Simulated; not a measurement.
# What YZn (Fm-3m) distorts into, part 2 of 3

Wanted: the energy along a soft mode of YZn (Fm-3m) and the structure at the end.

DFT PBEsol, scalar-relativistic, plane waves, PAW; PAW set soft_1.

So far, highest frequency on the path or at a solved wavevector (cm⁻¹): step 2 (phonons on a q mesh) 175. Also lowest frequency on the path (cm⁻¹): step 2 -70.5.

## Step 6: Relaxing from the distorted cell

Starting from the lowest point found, all atoms and the cell are let go, so that strain and other modes of the same symmetry can join in.

The input, input.yaml:

```yaml
crystal:
  lattice:
    - [0.0, -2.9149133251, -2.9149133251]
    - [0.0, 2.9149133251, -2.9149133251]
    - [5.8298266502, 0.0, 0.0]
  atoms:
    - { symbol: "Y", position: [0.5594874209, 0.5594874209, 0.5] }
    - { symbol: "Y", position: [-0.0594874209, -0.0594874209, 0.0] }
    - { symbol: Zn, position: [0.4228107409, 0.4228107409, 0.0] }
    - { symbol: Zn, position: [0.0771892591, 0.0771892591, 0.5] }
kpoints:
  mp_grid: { grid: [10, 10, 8] }
hamiltonian:
  xc: pbesol
  pseudopotentials: { kind: paw, paw: { folder: soft_1 }, xc_functional: pbe }
scf:
  occupations: { method: methfessel_paxton, width: 0.2 }
output:
  forces: true
  stress: true
  eigenvalues: true
  write_density: true
  write_potential: true
  elf: true
  volumetric_format: npy
relax:
  adjacent_minimum: "off"
  f_tol: 0.002
  max_steps: 120
  cell: { stress_tol: 0.03 }
```

Run with:

```console
dft run input.yaml --threads 4 --pin off --max-ram 10240MiB --backend cpu --events-out ev --progress --plain --runs-dir out
```

Numbers of over 12 decimals in the logs are rounded to 6 here.

The log of the run:

```text
[...]
Crystal: 4 atoms, lattice volume = 99.069 Å³
Basis set: ecut = 420 eV, 1923 PW (Γ), exchange–correlation on 60×60×80 points (8 copies of the dense FFT grid, shifted against one another)
Bands: 28, of which v1, the nominal top of the filled ones, is band 23 counted from 1 (22 counted from 0)
Symmetry: 8 space group operations
[...]
k-points: 155 of 800
[...]
SCF iter   1: F=—  HF=-14153.758335 eV  |F-HF|=—  |Δ(HF+E_count)|=         —  Δρ=8.86e-2  dr2=6.08e0  ethr=3.10e-3  ⟨swp⟩=4.5  Hψ=16321  notcnv=0
[...]
SCF iter   9: F=-14152.312959 eV  HF=-14152.312959 eV  |F-HF|=2.57e-9  |Δ(HF+E_count)|=   1.83e-8  S|Δr|=    0.00e0  Δρ=2.38e-6  dr2=3.89e-9  ethr=2.17e-10  ⟨swp⟩=9.3  Hψ=30081  notcnv=0
SCF 1 converged in 9 iterations: F = -14152.312959 eV  dr2 = 3.89e-9
[...]
relax step   1: F+E_penalty+E_count = -14152.31295872 eV  Δ(F+E_penalty+E_count) = +0.000e0 eV  max|allowed force component| = 1.529e-1 eV/Å  Δτ_max = 0.0000 Å  P = -1.593 GPa  Ω = 99.069 Å³  (9 SCF iters, dr2 threshold 1.00e-7 eV, accepted)
Crystal: 4 atoms, lattice volume = 95.371 Å³
Basis set: ecut = 420 eV, 1859 PW (Γ), exchange–correlation on 60×60×80 points (8 copies of the dense FFT grid, shifted against one another)
[...]
iter 1 solved again at ethr=5.20e-5 eV; its pass at ethr=3.10e-3 eV (dr2=2.39e-2 eV) is discarded
[...]
SCF iter   7: F=-14152.450084 eV  HF=-14152.450084 eV  |F-HF|=3.94e-9  |Δ(HF+E_count)|=   7.02e-9  S|Δr|=    0.00e0  Δρ=5.65e-6  dr2=3.08e-8  ethr=8.70e-10  ⟨swp⟩=10.7  Hψ=34703  notcnv=0
SCF 2 converged in 7 iterations: F = -14152.450084 eV  dr2 = 3.08e-8
relax step   2: F+E_penalty+E_count = -14152.45008435 eV  Δ(F+E_penalty+E_count) = -1.371e-1 eV  max|allowed force component| = 2.069e-1 eV/Å  Δτ_max = 0.0171 Å  P = +0.048 GPa  Ω = 95.371 Å³  energy of the carried Pulay correction = +6.285e-4 eV  (7 SCF iters, dr2 threshold 4.00e-7 eV, accepted)
Crystal: 4 atoms, lattice volume = 92.598 Å³
Basis set: ecut = 420 eV, 1789 PW (Γ), exchange–correlation on 60×60×80 points (8 copies of the dense FFT grid, shifted against one another)
[...]
SCF iter   7: F=-14152.508129 eV  HF=-14152.508130 eV  |F-HF|=2.53e-7  |Δ(HF+E_count)|=   1.81e-7  S|Δr|=    0.00e0  Δρ=1.98e-5  dr2=2.70e-7  ethr=8.70e-10  ⟨swp⟩=12.6  Hψ=40450  notcnv=0
SCF 3 converged in 7 iterations: F = -14152.508129 eV  dr2 = 2.70e-7
relax step   3: F+E_penalty+E_count = -14152.50812933 eV  Δ(F+E_penalty+E_count) = -5.804e-2 eV  max|allowed force component| = 3.188e-1 eV/Å  Δτ_max = 0.1611 Å  P = +0.224 GPa  Ω = 92.598 Å³  energy of the carried Pulay correction = +1.116e-3 eV  (7 SCF iters, dr2 threshold 4.00e-7 eV, accepted)
[... from here on, the SCF cycles and remarks between the steps are left out ...]
relax step   4: F+E_penalty+E_count = -14152.54751004 eV  Δ(F+E_penalty+E_count) = -3.938e-2 eV  max|allowed force component| = 2.306e-2 eV/Å  Δτ_max = 0.0869 Å  P = -0.029 GPa  Ω = 92.391 Å³  energy of the carried Pulay correction = +1.152e-3 eV  (7 SCF iters, dr2 threshold 4.00e-7 eV, accepted)
relax step   5: F+E_penalty+E_count = -14152.55526973 eV  Δ(F+E_penalty+E_count) = -7.760e-3 eV  max|allowed force component| = 1.622e-2 eV/Å  Δτ_max = 0.0464 Å  P = +0.172 GPa  Ω = 91.649 Å³  energy of the carried Pulay correction = +1.286e-3 eV  (6 SCF iters, dr2 threshold 4.00e-7 eV, accepted)
relax step   6: F+E_penalty+E_count = -14152.56109055 eV  Δ(F+E_penalty+E_count) = -5.821e-3 eV  max|allowed force component| = 2.235e-2 eV/Å  Δτ_max = 0.0577 Å  P = +0.051 GPa  Ω = 91.398 Å³  energy of the carried Pulay correction = +1.331e-3 eV  (7 SCF iters, dr2 threshold 4.00e-7 eV, accepted)
relax step   7: F+E_penalty+E_count = -14152.56493839 eV  Δ(F+E_penalty+E_count) = -3.848e-3 eV  max|allowed force component| = 1.501e-2 eV/Å  Δτ_max = 0.0357 Å  P = -0.013 GPa  Ω = 91.408 Å³  energy of the carried Pulay correction = +1.329e-3 eV  (6 SCF iters, dr2 threshold 3.25e-7 eV, accepted)
relax step   8: F+E_penalty+E_count = -14152.57872329 eV  Δ(F+E_penalty+E_count) = -1.378e-2 eV  max|allowed force component| = 1.320e-1 eV/Å  Δτ_max = 0.1358 Å  P = +0.394 GPa  Ω = 90.411 Å³  energy of the carried Pulay correction = +1.510e-3 eV  (7 SCF iters, dr2 threshold 7.26e-8 eV, accepted)
relax step   9: F+E_penalty+E_count = -14152.62533389 eV  Δ(F+E_penalty+E_count) = -4.661e-2 eV  max|allowed force component| = 1.622e-2 eV/Å  Δτ_max = 0.0571 Å  P = +0.478 GPa  Ω = 90.678 Å³  energy of the carried Pulay correction = +1.461e-3 eV  (7 SCF iters, dr2 threshold 4.00e-7 eV, accepted)
relax step  10: F+E_penalty+E_count = -14152.66432553 eV  Δ(F+E_penalty+E_count) = -3.899e-2 eV  max|allowed force component| = 6.005e-2 eV/Å  Δτ_max = 0.0588 Å  P = +0.218 GPa  Ω = 90.897 Å³  energy of the carried Pulay correction = +1.421e-3 eV  (7 SCF iters, dr2 threshold 4.00e-7 eV, accepted)
relax step  11: F+E_penalty+E_count = -14152.49554418 eV  Δ(F+E_penalty+E_count) = +1.688e-1 eV  max|allowed force component| = 7.141e-1 eV/Å  Δτ_max = 0.0656 Å  P = -1.862 GPa  Ω = 94.117 Å³  energy of the carried Pulay correction = +8.470e-4 eV  (7 SCF iters, dr2 threshold 4.00e-7 eV, rejected (line search))
relax step  12: F+E_penalty+E_count = -14152.66904021 eV  Δ(F+E_penalty+E_count) = -4.715e-3 eV  max|allowed force component| = 5.781e-2 eV/Å  Δτ_max = 0.0216 Å  P = -0.132 GPa  Ω = 91.118 Å³  energy of the carried Pulay correction = +1.381e-3 eV  (11 SCF iters, accepted)
relax step  13: F+E_penalty+E_count = -14152.57933793 eV  Δ(F+E_penalty+E_count) = +8.970e-2 eV  max|allowed force component| = 5.619e-1 eV/Å  Δτ_max = 0.0975 Å  P = -0.469 GPa  Ω = 92.983 Å³  energy of the carried Pulay correction = +1.047e-3 eV  (7 SCF iters, dr2 threshold 2.51e-7 eV, rejected (line search))
relax step  14: F+E_penalty+E_count = -14152.67058396 eV  Δ(F+E_penalty+E_count) = -1.544e-3 eV  max|allowed force component| = 1.067e-2 eV/Å  Δτ_max = 0.0112 Å  P = +0.036 GPa  Ω = 90.987 Å³  energy of the carried Pulay correction = +1.405e-3 eV  (11 SCF iters, accepted)
relax step  15: F+E_penalty+E_count = -14152.67060857 eV  Δ(F+E_penalty+E_count) = -2.461e-5 eV  max|allowed force component| = 9.768e-4 eV/Å  Δτ_max = 0.0018 Å  P = -0.008 GPa  Ω = 91.040 Å³  energy of the carried Pulay correction = +1.396e-3 eV  (5 SCF iters, dr2 threshold 1.15e-8 eV, accepted)
relax step  16: F+E_penalty+E_count = -14152.74071941 eV  Δ(F+E_penalty+E_count) = -7.011e-2 eV  max|allowed force component| = 3.281e-3 eV/Å  Δτ_max = 0.0000 Å  P = +1.044 GPa  Ω = 91.040 Å³  stress off target by 3.01e0 GPa  SCF on the basis re-selected at this cell (its energy is not comparable with the rows above)  (8 SCF iters)
relax step  17: F+E_penalty+E_count = -14152.76388325 eV  Δ(F+E_penalty+E_count) = -2.316e-2 eV  max|allowed force component| = 4.510e-3 eV/Å  Δτ_max = 0.0136 Å  P = +0.896 GPa  Ω = 91.454 Å³  energy of the carried Pulay correction = -6.221e-5 eV  (6 SCF iters, dr2 threshold 4.00e-7 eV, accepted)
relax step  18: F+E_penalty+E_count = -14152.78998527 eV  Δ(F+E_penalty+E_count) = -2.610e-2 eV  max|allowed force component| = 5.641e-2 eV/Å  Δτ_max = 0.0147 Å  P = +0.580 GPa  Ω = 92.319 Å³  energy of the carried Pulay correction = -1.999e-4 eV  (6 SCF iters, dr2 threshold 4.00e-7 eV, accepted)
relax step  19: F+E_penalty+E_count = -14152.80765078 eV  Δ(F+E_penalty+E_count) = -1.767e-2 eV  max|allowed force component| = 1.728e-2 eV/Å  Δτ_max = 0.0250 Å  P = -0.147 GPa  Ω = 93.685 Å³  energy of the carried Pulay correction = -4.228e-4 eV  (7 SCF iters, dr2 threshold 4.00e-7 eV, accepted)
relax step  20: F+E_penalty+E_count = -14152.80820013 eV  Δ(F+E_penalty+E_count) = -5.493e-4 eV  max|allowed force component| = 3.297e-3 eV/Å  Δτ_max = 0.0024 Å  P = +0.101 GPa  Ω = 93.400 Å³  energy of the carried Pulay correction = -3.608e-4 eV  (5 SCF iters, dr2 threshold 4.00e-7 eV, accepted)
relax step  21: F+E_penalty+E_count = -14152.80831052 eV  Δ(F+E_penalty+E_count) = -1.104e-4 eV  max|allowed force component| = 1.239e-3 eV/Å  Δτ_max = 0.0004 Å  P = +0.012 GPa  Ω = 93.518 Å³  energy of the carried Pulay correction = -3.854e-4 eV  (5 SCF iters, dr2 threshold 1.69e-7 eV, accepted)
relax step  22: F+E_penalty+E_count = -14152.80865667 eV  Δ(F+E_penalty+E_count) = -3.462e-4 eV  max|allowed force component| = 1.315e-3 eV/Å  Δτ_max = 0.0000 Å  P = +0.015 GPa  Ω = 93.518 Å³  stress off target by 3.01e-2 GPa  SCF on the basis re-selected at this cell (its energy is not comparable with the rows above)  (6 SCF iters)
relax step  23: F+E_penalty+E_count = -14152.80865237 eV  Δ(F+E_penalty+E_count) = +4.299e-6 eV  max|allowed force component| = 1.885e-3 eV/Å  Δτ_max = 0.0004 Å  P = -0.004 GPa  Ω = 93.555 Å³  energy of the carried Pulay correction = -6.208e-6 eV  (5 SCF iters, dr2 threshold 2.26e-9 eV, accepted)
[...]
SCF iter   5: F=-14152.808660 eV  HF=-14152.808660 eV  |F-HF|=7.28e-12  |Δ(HF+E_count)|=  3.77e-10  S|Δr|=    0.00e0  Δρ=1.01e-7  dr2=7.57e-12  ethr=1.00e-12  ⟨swp⟩=5.8  Hψ=18788  notcnv=0
SCF 24 converged in 5 iterations: F = -14152.808660 eV  dr2 = 7.57e-12
relax step  24: F+E_penalty+E_count = -14152.80865984 eV  Δ(F+E_penalty+E_count) = -7.470e-6 eV  max|allowed force component| = 1.895e-3 eV/Å  Δτ_max = 0.0000 Å  P = -0.004 GPa  Ω = 93.555 Å³  stress off target by 1.22e-2 GPa  SCF on the basis re-selected at this cell (its energy is not comparable with the rows above)  (5 SCF iters)
[...]
SCF converged after 5 iterations
[...]
Free energy (F): -14152.808660 eV
[...]
Internal energy: -14152.809032 eV  (E = F + TS)
E sigma→0 (E₀):  -14152.808753 eV
Entropy (-TS):   0.000372 eV (0.093 meV/atom)
Fermi energy:    9.871052 eV
[...]
--- Forces (eV/Å), atoms counted from 1 ---
  atom   1  Y      0.00000000     0.00000000    -0.00189492
  atom   2  Y      0.00000000     0.00000000     0.00189492
  atom   3  Zn     0.00000000     0.00000000    -0.00116869
  atom   4  Zn     0.00000000     0.00000000     0.00116869
  max |Σ_I F_I| component: 2.17e-19 eV/Å
--- Stress (GPa, compression-positive) ---
        0.000040       0.000000       0.000000
        0.000000      -0.012153       0.000000
        0.000000       0.000000      -0.000365
  P = ⅓ Tr σ = -0.0042 GPa (-0.042 kbar)
--- Band table (eV; the first three rows and the last of 155) ---
  k-point 0: bands = [... 19 lower, 7.7491, 8.2501, 9.8981, 10.0455, 10.1963, 11.1226, 11.1364, 11.4662, ... 1 higher]
  k-point 1: bands = [... 19 lower, 7.5454, 8.3474, 9.4213, 10.2348, 10.2945, 10.9394, 11.1373, 11.1638, ... 1 higher]
  k-point 2: bands = [... 19 lower, 6.8132, 8.6170, 8.9974, 9.9435, 10.5789, 10.7430, 11.1117, 11.2224, ... 1 higher]
  k-point 154: bands = [... 19 lower, 5.3954, 8.7475, 8.7475, 9.7772, 9.7772, 10.7133, 10.7133, 12.0239, ... 1 higher]
--- Relaxed structure (21 steps of the walk, 19 accepted, 3 SCFs on fresh bases) ---
  F+E_penalty+E_count = -14152.80865984 eV   max|allowed force component| = 1.895e-3 eV/Å   (the final SCF, on the basis selected at the relaxed cell)
  cell:  # Å, volume = 93.5555 Å³
    - [0.0, -2.691477, -3.954172]
    - [0.0, 2.691477, -3.954172]
    - [4.395346, 0.0, 0.0]
  atoms:
    - { symbol: Y, position: [0.569460, 0.569460, 0.5] }
    - { symbol: Y, position: [-0.069460, -0.069460, 0.0] }
    - { symbol: Zn, position: [0.305921, 0.305921, 0.0] }
    - { symbol: Zn, position: [0.194079, 0.194079, 0.5] }
```

It took 3.1 min on 4 threads of Arm Neoverse V1, shared host; peak memory 0.67 GiB.

The steps of the relaxation (22 of 24):

```
step  energy less that of the first step (eV)  largest force component (eV/Å)  pressure (GPa)  volume (Å³)
   1                                   0.0000                          0.1529           -1.59        99.07
   2                                  -0.1371                          0.2069            0.05        95.37
   3                                  -0.1952                          0.3188            0.22        92.60
   4                                  -0.2346                          0.0231           -0.03        92.39
   5                                  -0.2423                          0.0162            0.17        91.65
   6                                  -0.2481                          0.0224            0.05        91.40
   8                                  -0.2658                          0.1320            0.39        90.41
   9                                  -0.3124                          0.0162            0.48        90.68
  10                                  -0.3514                          0.0601            0.22        90.90
  11                                  -0.1826                          0.7141           -1.86        94.12
  12                                  -0.3561                          0.0578           -0.13        91.12
  13                                  -0.2664                          0.5619           -0.47        92.98
  14                                  -0.3576                          0.0107            0.04        90.99
  15                                  -0.3576                          0.0010           -0.01        91.04
 16*                                  -0.4278                          0.0033            1.04        91.04
  17                                  -0.4509                          0.0045            0.90        91.45
  19                                  -0.4947                          0.0173           -0.15        93.69
  20                                  -0.4952                          0.0033            0.10        93.40
  21                                  -0.4954                          0.0012            0.01        93.52
 22*                                  -0.4957                          0.0013            0.02        93.52
  23                                  -0.4957                          0.0019            0.00        93.56
 24*                                  -0.4957                          0.0019            0.00        93.56
```

Relaxation steps marked * repeat the geometry before them on a plane-wave basis chosen anew for their cell, so energy and pressure can jump there. Other such steps can lie between the rows shown. Relaxation steps 11, 13 were tried and not accepted.

Forces are held to the 8 operations that the run works with; a distortion that breaks them can't arise in this run.

| cell as run | before | after | change |
| --- | --- | --- | --- |
| a (Å) | 4.122 | 4.783 | +16.0 % |
| b (Å) | 4.122 | 4.783 | +16.0 % |
| c (Å) | 5.830 | 4.395 | -24.6 % |
| γ (°) | 90.00 | 68.48 | -23.9 % |
| volume (Å³/atom) | 24.77 | 23.39 | -5.6 % |

The atoms that moved most (Å, as changes of fractional coordinates times the final cell):

```csv
atom,dx,dy,dz,length
Zn4,0.000,0.000,-0.924,0.924
Zn3,0.000,0.000,0.924,0.924
Y2,0.000,0.000,0.079,0.079
Y1,0.000,0.000,-0.079,0.079
```

The relaxed structure:

```
Y Zn
1.0
     0.00000   -2.69148   -3.95417
     0.00000    2.69148   -3.95417
     4.39535    0.00000    0.00000
Y Zn
2 2
Cartesian
  2.1977 0.0000 -4.5035
  0.0000 0.0000 0.5493
  0.0000 0.0000 -2.4193
  2.1977 0.0000 -1.5348
```

This step gave:

```
pressure        : -0.004159 GPa
volume per atom : 23.39 Å³
```

Electrostatic potential energy in the bc plane of the conventional cell at fractional x = 0.000, with atoms of Y and Zn within 0.2 Å of it. With pseudopotentials it is smooth inside the atoms' cores, unlike the true potential.

Ten even steps from '0' (-51 eV) to '9' (13 eV), each cell a mean:
```
9875468999876799999999
9731126899621269999999
8620014898400059999999
8620015898500159999999
9852247899743589999999
9887678999988899988899
9999999986689998754689
9999999841148997411258
9999999720027986200148
9999999730027997200148
9999999963368998522368
9988889998889999876789
```
Columns run along b (7.9 Å; values clipped at the 3rd and 97th percentile), rows up along c (4.4 Å), edges of the conventional cell, whose origin can differ from the input's. Atoms in or near the plane, at fractional coordinates: Y at (0.82, 0.25), Y at (0.18, 0.75), Zn at (0.56, 0.75), Zn at (0.44, 0.25).

ELF in the bc plane of the conventional cell at fractional x = 0.000, with atoms of Y and Zn within 0.2 Å of it. It is the smooth field of the valence electrons, not physical close to the nuclei.

Ten even steps from '_' (0.00) to '@' (0.84), each cell a mean:
```
....++%%%%**::::====--::::::--==--..........
..==@@@@@@@@**::----::______::==++==------::
..**@@##**@@%%::::::..______..--****++++==::
..++@@%%%%@@##::::::..______..==****++==--::
..--%%@@@@%%==::----::......--====--::::::..
....--++++--::--====--------==--::::::......
..........::====--::::::--==--::==##%%##--..
..::----==++++--..____..::--::--%%@@@@@@##::
..--==++****++::________::::..++@@%%**@@%%--
..--====++**++::________::--..==@@%%%%@@%%::
..::::::::--++--::....::--==::::##@@@@@@++..
......::::::::==----------====::::++++==..__
```
Columns run along b (7.9 Å), rows up along c (4.4 Å), edges of the conventional cell, whose origin can differ from the input's. Atoms in or near the plane, at fractional coordinates: Y at (0.82, 0.25), Y at (0.18, 0.75), Zn at (0.56, 0.75), Zn at (0.44, 0.25).

Valence density in the bc plane of the conventional cell at fractional x = 0.000, with atoms of Y and Zn within 0.2 Å of it. It is the smooth field of the valence electrons, not physical close to the nuclei.

Ten steps, logarithmic in the rise over the least value, from '0' (0 e/Å³) to '9' (31 e/Å³), each cell a mean:
```
0013321001122110000000
0134542001256420000000
0245553101389731000000
0245543101278621000000
0134431000134310000000
0011210001111100000000
0000000012211000133210
0000000136631001345420
0000000159951002455531
0000000148841001455530
0000000124421001244320
0000000011111000112100
```
Columns run along b (7.9 Å), rows up along c (4.4 Å), edges of the conventional cell, whose origin can differ from the input's. Atoms in or near the plane, at fractional coordinates: Y at (0.82, 0.25), Y at (0.18, 0.75), Zn at (0.56, 0.75), Zn at (0.44, 0.25).

The distorted start has space group Cmcm; the relaxation ends in Cmcm.

## Step 7: The new phase in its own primitive cell

The relaxed structure is symmetrised, reduced to its primitive cell and relaxed tightly, as its phonons need.

input.yaml, the sections that differ from step 6:

```yaml
crystal:
  lattice:
    - [2.6914768664, -3.9541719931, 0.0]
    - [2.6914768664, 3.9541719931, 0.0]
    - [0.0, 0.0, 4.3953455601]
  atoms:
    - { symbol: "Y", position: [0.1805398583, 0.8194601417, 0.25] }
    - { symbol: "Y", position: [0.8194601417, 0.1805398583, 0.75] }
    - { symbol: Zn, position: [0.4440794812, 0.5559205188, 0.75] }
    - { symbol: Zn, position: [0.5559205188, 0.4440794812, 0.25] }
kpoints:
  mp_grid: { grid: [10, 10, 10] }
output:
  forces: true
  stress: true
  eigenvalues: true
relax:
  adjacent_minimum: "off"
  f_tol: 0.001
  max_steps: 60
  cell: { stress_tol: 0.01 }
# hamiltonian, scf: as in step 6
```

The log of the run:

```text
[...]
Crystal: 4 atoms, lattice volume = 93.555 Å³
Basis set: ecut = 420 eV, 1823 PW (Γ), exchange–correlation on 64×64×60 points (8 copies of the dense FFT grid, shifted against one another)
Bands: 28, of which v1, the nominal top of the filled ones, is band 23 counted from 1 (22 counted from 0)
Symmetry: 8 space group operations
[...]
k-points: 186 of 1000
[...]
--- Relaxed structure (4 steps of the walk, 4 accepted, 1 SCFs on fresh bases) ---
[...]
cell:  # Å, volume = 93.5237 Å³
    - [2.691446, -3.952106, 0.0]
    - [2.691446, 3.952106, 0.0]
    - [0.0, 0.0, 4.396201]
  atoms:
    - { symbol: Y, position: [0.180401, 0.819599, 0.25] }
    - { symbol: Y, position: [0.819599, 0.180401, 0.750000] }
    - { symbol: Zn, position: [0.444147, 0.555853, 0.750000] }
    - { symbol: Zn, position: [0.555853, 0.444147, 0.25] }
[key lines of the parts left out:]
SCF converged after 6 iterations
Free energy (F): -14152.808903 eV
Fermi energy:    9.868341 eV
P = ⅓ Tr σ = -0.0006 GPa (-0.006 kbar)
```

Wall time 36 s (4 threads); peak memory 0.69 GiB; 2.3 min of CPU time.

Little changed from the start: no atom moved by 0.005 Å and no cell edge by 0.1 %.

Numbers from this step:

| Property | Result |
| --- | --- |
| pressure | -6.05e-4 GPa |
| volume per atom | 23.38 Å³ |

The largest force component left is 0.66 meV/Å and the pressure is -0.001 GPa, within the tolerances set. The cell now holds 23.38 Å³/atom.

(Continued in part 3 of 3.)

[Logs are printed without paths, hosts, clocks, repeated set-up lines and the standing remarks that a program may print on its own settings, such as how far it seeks lower states.]

[Hosts, paths, dates, database ids (printed as entryN), source tags and the programs' standing remarks are cut or masked in the printed files.]
